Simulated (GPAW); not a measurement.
**Ni K-edge XANES of CaNi2P2 (I4/mmm)**

What does one-electron theory with a core hole give for the Ni K edge of CaNi2P2 (I4/mmm)?

Method: X-ray absorption from dipole matrix elements to empty bands, plane-wave PAW LDA, in GPAW 26.7.0.

## Step 1: Set-up

Symmetry: I4/mmm, No. 139, tetragonal system. Conventional cell: a = 3.889 Å, b = 3.889 Å, c = 9.311 Å, α = 90.00°, β = 90.00°, γ = 90.00°. Nearest to Ni lie 4 P at 2.27 Å and 4 Ni at 2.75 Å and 4 Ca at 3.03 Å. Nearest to Ca lie 10 P at 2.98 to 3.50 Å and 8 Ni at 3.03 Å. Nearest to P lie 4 Ni at 2.27 Å and 1 P at 2.32 Å and 5 Ca at 2.98 to 3.50 Å. Farther neighbours are not listed.

## Step 2: Ground state of the crystal

The ground state comes first: it tells whether the system has a gap, which decides how the excited electron is treated.

Input file scf.py:

```python
import numpy as np
from ase import Atoms
from ase.parallel import parprint, paropen
from gpaw import GPAW, PW, FermiDirac, Mixer, MixerDif, setup_paths
from gpaw.test import gen
setup_paths.insert(0, '.')
gen('Ni', name='nch1s', xcname='LDA', corehole=(1, 0, 0), write_xml=True)
from gpaw.mpi import world
world.barrier()

atoms = Atoms('Ni2CaP2',
    cell=[[-1.94465983, 1.94465983, 4.65563127],
     [1.94465983, -1.94465983, 4.65563127],
     [1.94465983, 1.94465983, -4.65563127]],
    scaled_positions=[[0.25, 0.75, 0.5],
     [0.75, 0.25, 0.5],
     [0, 0, 0],
     [0.37561147, 0.37561147, 0],
     [0.62438853, 0.62438853, 0]],
    magmoms=[2.0, 2.0, 0.0, 0.0, 0.0],
    pbc=True)
atoms.calc = calc = GPAW(legacy_gpaw=True, mode=PW(430, force_complex_dtype=True), xc='LDA', setups={0: 'nch1s'},
    kpts={'size': (9, 9, 9), 'gamma': True}, occupations=FermiDirac(0.05),
    charge=0, mixer=MixerDif(0.05, 8, 50), maxiter=150,
    convergence={'density': 0.0001, 'eigenstates': 1e-6}, txt='scf.txt')
energy = atoms.get_potential_energy() + calc.get_reference_energy()
ef = calc.get_fermi_level()
out = dict(energy=energy, fermi=ef, forces=atoms.get_forces().tolist(), magmoms=atoms.get_magnetic_moments().tolist())
parprint(f'all-electron energy {energy:.4f} eV, Fermi level {ef:.4f} eV')
ev = np.array([[calc.get_eigenvalues(k, s) for k in range(len(calc.get_ibz_k_points()))] for s in range(calc.get_number_of_spins())])
out['homo'], out['lumo'], out['counts'] = ev[ev < ef].max(), ev[ev > ef].min(), sorted(set((ev < ef).sum((0, 2)).tolist()))
out['filled'] = (ev[:, 0] < ef).sum(1).tolist()
import json
with paropen('out.json', 'w') as f:
    json.dump(out, f)
```

Launch:

```console
> OMP_NUM_THREADS=1 mpirun -n 4 gpaw python scf.py
```

Numbers of over 12 decimals in the logs are rounded to 6 here.

The program printed:

```text
Input parameters:
  convergence: {density: 0.0001,
                eigenstates: 1e-06}
  kpts: {gamma: True,
         size: (9, 9, 9)}
  maxiter: 150
  mixer: {backend: pulay,
          beta: 0.05,
          method: difference,
          nmaxold: 8,
          weight: 50}
  mode: {ecut: 430.0,
         force_complex_dtype: True,
         name: pw}
  occupations: {fixmagmom: False,
                name: fermi-dirac,
                width: 0.05}
  setups: {0: nch1s}

Initialize ...

[... PAW data sets ...]

Reference energy: -119612.816209  # eV

Spin-polarized calculation.
Initial magnetic moment: 4.000000

[... convergence settings ...]
Symmetries present (total): 8
  [... symmetry matrices ...]

729 k-points: 9 x 9 x 9 Monkhorst-Pack grid
75 k-points in the irreducible part of the Brillouin zone
       k-points in crystal coordinates                weights
   0:     0.00000000    0.00000000    0.00000000          1/729
   1:     0.11111111   -0.11111111    0.00000000          4/729
   2:     0.11111111   -0.11111111    0.11111111          4/729
   3:     0.11111111    0.00000000    0.00000000          8/729
   4:     0.11111111    0.11111111   -0.11111111          2/729
   5:     0.22222222   -0.22222222    0.00000000          4/729
   6:     0.22222222   -0.22222222    0.11111111          8/729
   7:     0.22222222   -0.22222222    0.22222222          4/729
   8:     0.22222222   -0.11111111    0.00000000         16/729
   9:     0.22222222   -0.11111111    0.11111111          8/729
          ...
  74:     0.44444444    0.44444444    0.44444444          8/729

Wave functions: Plane wave expansion
  Cutoff energy: 430.000 eV
  Number of coefficients (min, max): 1413, 1456
  Pulay-stress correction: 0.000000 eV/Ang^3 (de/decut=0.000000)
  Using FFTW library
  Wavefunction extrapolation:
    Improved wavefunction reuse through dual PAW basis

Occupation numbers: Fermi-Dirac:
  width: 0.0500  # eV

Eigensolver
   Davidson(niter=2)

Densities:
  Coarse grid: 27*27*27 grid
  Fine grid: 54*54*54 grid
  Total Charge: 0.000000

Density mixing:
  Method: difference
  Backend: pulay
  Linear mixing parameter: 0.05
  old densities: 8
  Width of damping distribution: 1.1
  Damping of long wavelength oscillations: 50

[... Hamiltonian set-up ...]
Number of atoms: 5
Number of atomic orbitals: 37
Number of bands in calculation: 37
Number of valence electrons: 52
Bands to converge: occupied

... initialized

Initializing position-dependent things.

Density initialized from atomic densities
Creating initial wave functions:
  37 bands from LCAO basis set

       P

       P Ni
            Ni

       Ca

Atomic positions and initial magnetic moments

Positions:
   0 Ni     1.944660    0.000000    2.327816    ( 0.0000,  0.0000,  2.0000)
   1 Ni     0.000000    1.944660    2.327816    ( 0.0000,  0.0000,  2.0000)
   2 Ca     0.000000    0.000000    0.000000    ( 0.0000,  0.0000,  0.0000)
   3 P     -0.000000    0.000000    3.497417    ( 0.0000,  0.0000,  0.0000)
   4 P      0.000000   -0.000000    5.813846    ( 0.0000,  0.0000,  0.0000)

Unit cell:
           periodic     x           y           z      points  spacing
  1. axis:    yes   -1.944660    1.944660    4.655631    27     0.1329
  2. axis:    yes    1.944660   -1.944660    4.655631    27     0.1329
  3. axis:    yes    1.944660    1.944660   -4.655631    27     0.1019

  Lengths:   5.407246   5.407246   5.407246
  Angles:  137.843868 137.843868  61.142206

Effective grid spacing dv^(1/3) = 0.1529

iter:   1   -35.045769                   +4.0069
iter:   2   -35.942143   -0.24  -1.42    +1.7405
iter:   3   -35.977657   -0.86  -1.48    +0.2597
iter:   4   -35.947718   -2.19  -1.62    +0.2301
iter:   5   -36.007208   -2.48  -1.71    +0.1287
iter:   6   -36.075750   -2.69  -2.12    +0.0205
iter:   7   -36.003902   -2.72  -1.98    +0.0062
iter:   8   -36.004402   -4.22  -2.59    +0.0025
iter:   9   -36.004122c  -3.23  -2.58    +0.0002
iter:  10   -36.000159c  -4.05  -2.62    +0.0003
iter:  11   -36.000510c  -5.15  -3.14    +0.0002
iter:  12   -36.000499c  -5.92  -3.10    +0.0001
iter:  13   -35.999814c  -4.70  -3.10    +0.0001
iter:  14   -35.999815c  -6.05c -3.80    +0.0000
iter:  15   -35.999809c  -6.82c -3.81    +0.0000
iter:  16   -35.999799c  -6.06c -3.90    +0.0000
iter:  17   -35.999798c  -6.99c -4.32c   +0.0000

Converged after 17 iterations.

Dipole moment: (-0.000000, 0.000000, 0.000000) |e|*Ang

Total magnetic moment: (0.000000, 0.000000, 0.000004)
Local magnetic moments:
   0 Ni ( 0.000000,  0.000000,  0.000002)
   1 Ni ( 0.000000,  0.000000,  0.000002)
   2 Ca ( 0.000000,  0.000000, -0.000000)
   3 P  ( 0.000000,  0.000000,  0.000000)
   4 P  ( 0.000000,  0.000000,  0.000000)

Energy contributions relative to reference atoms: (reference = -119612.816209)

Kinetic:        +27.238647
Potential:      -16.444132
External:        +0.000000
XC:             -46.167245
Entropy (-ST):   -0.018379
Local:           -0.617878
SIC:             +0.000000
--------------------------
Free energy:    -36.008988
Extrapolated:   -35.999798

Spin contamination: 0.000001 electrons
Showing only first 2 kpts
                      Up                     Down
 Kpt  Band  Eigenvalues  Occupancy  Eigenvalues  Occupancy
  0    24      7.91192    1.00000      7.91192    1.00000
  0    25      9.10820    0.00081      9.10820    0.00081
  0    26      9.30719    0.00002      9.30720    0.00002
  0    27      9.30719    0.00002      9.30720    0.00002

  1    24      8.10547    1.00000      8.10547    1.00000
  1    25      8.29840    0.99989      8.29840    0.99989
  1    26      8.88246    0.06909      8.88246    0.06908
  1    27     10.55343    0.00000     10.55343    0.00000

Fermi level: 8.75242

No gap
No difference between direct/indirect transitions

Forces in eV/Ang:
  0 Ni    0.00000    0.00000    0.00000
  1 Ni    0.00000    0.00000   -0.00000
  2 Ca   -0.00000    0.00000    0.00000
  3 P     0.00000    0.00000   -0.22472
  4 P     0.00000    0.00000    0.22472
Scalar-relativistic atomic LDA calculation for Ni (Nickel, Z=28)
Core hole in 1s state (1s occupation: 2.0)
600 radial gridpoints.
|------------------------------------------------|
|------------------------------------------------|
[... the atom generator's iteration count ...]

Energy contributions:
-------------------------
Kinetic:    +1537.751258
XC:           -60.699976
Potential:  -2994.820198
-------------------------
Total:      -1517.768916

state      eigenvalue         ekin         rmax
-----------------------------------------------
1s^2.0 :  -301.035028   388.934024        0.035
2s^2.0 :   -35.997604    72.392377        0.205
2p^6.0 :   -31.023259    70.728959        0.165
3s^2.0 :    -4.059448    15.962886        0.640
3p^6.0 :    -2.618967    14.035345        0.646
3d^8.0 :    -0.335915     8.991402        0.627
4s^2.0 :    -0.215280     1.327822        2.220
4p^0.0 :    -0.049170     0.563687        3.144
-----------------------------------------------
(units: Bohr and Hartree)

Generating PAW setup
Kinetic energy of the core from tauc = 1391.507298
Cutoffs:
rc(s)=2.200
rc(p)=2.280
rc(d)=2.150
rc(vbar)=2.220
rc(comp)=2.180
rc(nct)=2.280

Kinetic energy of the core states: 1378.952329
Charge: 0.0
Core electrons: 12.0
Valence electrons: 16.0
Pseudo-core charge: 0.043714
Shape function alpha=2.104
Pseudo-electron charge 4.284307
state    eigenvalue         norm
--------------------------------
4s(2) :    -0.215280     1.060160
*s    :     0.784720
3p(6) :    -2.618967     0.052480
4p(0) :    -0.049170     1.003908
3d(8) :    -0.335915     0.225674
*d    :     0.664085
--------------------------------

Diagonalizing with gridspacing h=0.050

state   all-electron     PAW
-------------------------------
4s:      -0.215280    -0.215531
3p:      -2.618967    -2.619713
3d:      -0.335915    -0.336667
*f:                    0.071842
-------------------------------
all-electron energy -119648.8160 eV, Fermi level 8.7524 eV
```

It took 37 s on 4 MPI ranks of AMD EPYC 9R45 (Zen 5), shared host; peak memory 0.36 GiB; 2.5 min of CPU time.

The mesh shows no gap, so the system is treated as a metal and the core electron is put at the Fermi level (neutral cell).

## Step 3: Reference energy of the supercell

The photon energy needs a difference of total energies, so the cell and mesh of the coming hole run are first run without a hole.

Changes to scf.py since step 2:

```diff
@@ -10,15 +10,20 @@
 
-atoms = Atoms('Ni2CaP2',
+atoms = Atoms('Ni4Ca2P4',
     cell=[[-1.94465983, 1.94465983, 4.65563127],
      [1.94465983, -1.94465983, 4.65563127],
-     [1.94465983, 1.94465983, -4.65563127]],
-    scaled_positions=[[0.25, 0.75, 0.5],
-     [0.75, 0.25, 0.5],
+     [3.88931967, 3.88931967, 0]],
+    scaled_positions=[[0, 0.5, 0.25],
+     [0.5, 0, 0.75],
+     [0.5, 0, 0.25],
+     [0, 0.5, 0.75],
      [0, 0, 0],
+     [0.5, 0.5, 0.5],
      [0.37561147, 0.37561147, 0],
-     [0.62438853, 0.62438853, 0]],
-    magmoms=[2.0, 2.0, 0.0, 0.0, 0.0],
+     [0.87561147, 0.87561147, 0.5],
+     [0.62438853, 0.62438853, 0],
+     [0.12438853, 0.12438853, 0.5]],
+    magmoms=[2.0, 2.0, 2.0, 2.0, 0.0, 0.0, 0.0, 0.0, 0.0, 0.0],
     pbc=True)
 atoms.calc = calc = GPAW(legacy_gpaw=True, mode=PW(430, force_complex_dtype=True), xc='LDA', setups={0: 'nch1s'},
-    kpts={'size': (9, 9, 9), 'gamma': True}, occupations=FermiDirac(0.05),
+    kpts={'size': (4, 4, 3), 'gamma': True}, occupations=FermiDirac(0.1),
     charge=0, mixer=MixerDif(0.05, 8, 50), maxiter=150,
```

The program printed:

```text
Input parameters:
  convergence: {density: 0.0001,
                eigenstates: 1e-06}
  kpts: {gamma: True,
         size: (4, 4, 3)}
  maxiter: 150
  mixer: {backend: pulay,
          beta: 0.05,
          method: difference,
          nmaxold: 8,
          weight: 50}
  mode: {ecut: 430.0,
         force_complex_dtype: True,
         name: pw}
  occupations: {fixmagmom: False,
                name: fermi-dirac,
[...]
*s    :     0.784720
3p(6) :    -2.618967     0.052480
4p(0) :    -0.049170     1.003908
3d(8) :    -0.335915     0.225674
*d    :     0.664085
--------------------------------

Diagonalizing with gridspacing h=0.050

state   all-electron     PAW
-------------------------------
4s:      -0.215280    -0.215531
3p:      -2.618967    -2.619713
3d:      -0.335915    -0.336667
*f:                    0.071842
-------------------------------
all-electron energy -239297.6553 eV, Fermi level 8.7826 eV
[key lines of the parts left out:]
Converged after 16 iterations.
Dipole moment: (0.000000, 0.000000, -0.000000) |e|*Ang
Free energy:    -72.090836
Fermi level: 8.78258
```

Elapsed: 28 s, on 4 MPI ranks; peak memory 0.37 GiB.

Reference energy: -239297.655 eV with the cores included.

(Part 1 of 3 ends here.)

[Banner, clock and machine lines of the logs are left out without a mark of their own.]

[Logs are printed without paths, hosts, clocks, repeated set-up lines and the standing remarks that a program may print on its own settings, such as how far it seeks lower states.]

[Hosts, paths, dates, database ids (printed as entryN), source tags and the programs' standing remarks are cut or masked in the printed files.]

[Lists of maxima count a maximum above −3 eV only where it reaches 4 % of the highest in the window and stands out from its surroundings by 2 % of it (1.5 % where it reaches 55 %); shoulders and weaker maxima are passed over, and of the rest the first, up to two pre-edge ones and the few strongest are named.]
